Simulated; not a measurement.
# NbC (Niobocarbide, Fm-3m): stress along the axis against strain, fitted and tested on a withheld row

System: NbC (Niobocarbide, Fm-3m), 1 C and 1 Nb in the cell. From the study “NbC (Niobocarbide, Fm-3m): modes against uniaxial strain along [110]”.

Method: DFT LDA, scalar-relativistic, plane waves, PAW; PAW set soft_1. Settings shared by all rows: cutoff 420 eV. The runs are without spin polarisation, although the cell has an odd electron count. The PAW files were made for PBE; the program adapts parts of them to the functional of the run, but their partial waves stay those of PBE, an approximation that was not tested in this session. Only the zone centre was solved, so an instability at another wavevector cannot show here.

Stress is positive in compression; energies are extrapolated to zero smearing, and E0 is that at rest; the edges not held and the atoms are relaxed in each cell; all runs use 16×16×16 k points and Methfessel-Paxton smearing of 0.2 eV.

Results; the value marked ? is withheld:

```tsv
strain (%)	stress along the axis (GPa)
-4	21.65
-3	15.98
-2	10.48
-1	5.16
0	0.01
1	-5.01
2	-9.86
3	?
4	-18.58
```

What stress along the axis should the row at strain = 3 % hold? Fit a suitable law to the other rows.

**Law.** Hooke's law makes the stress proportional to the strain at first, and higher-order elasticity bends the line, so a cubic is fitted; stress is positive in compression. In symbols, σ = c0 + c1 x + c2 x² + c3 x³, x in %, with stress along the axis in GPa.

**Fit.** Least squares on 8 rows gives c0 = -0.036956, c1 = -5.094, c2 = 0.097166 and c3 = 0.0041401.

```tsv
strain (%)	computed	fit	computed − fit
-4	21.65	21.629	0.021
-3	15.98	16.008	-0.028
-2	10.48	10.507	-0.027
-1	5.16	5.150	0.010
0	0.01	-0.037	0.047
1	-5.01	-5.030	0.020
2	-9.86	-9.803	-0.057
4	-18.58	-18.593	0.013
```

The slope at zero strain gives a Young’s modulus of −100 c1 = 509 GPa along [110].

**Prediction.** At strain = 3 % the law predicts -14.333 GPa. The computed value is -14.43 GPa, 0.097 below the prediction (0.7 % of it). The row lies between fitted rows, so this is an interpolation. The miss is 3.1 times the rms residual of the fit, 0.032.

Measured cost of this study's runs, whether or not they are used above (LDA, NbC, 2 atoms, cutoff 420 eV), all on 4 threads of Arm Neoverse V1, shared host:

| run | k-mesh | runs | wall time |
| --- | --- | --- | --- |
| cell relaxation | 8×8×8 | 1 | 1.3 s |
| cell relaxation | 16×16×16 | 10 | 2.9 to 26 s each |
| DFPT phonons | 16×16×16 | 9 | 9 to 40 s each |

[Logs are printed without paths, hosts, clocks, repeated set-up lines and the standing remarks that a program may print on its own settings, such as how far it seeks lower states.]

[Hosts, paths, dates, database ids (printed as entryN), source tags and the programs' standing remarks are cut or masked in the printed files.]
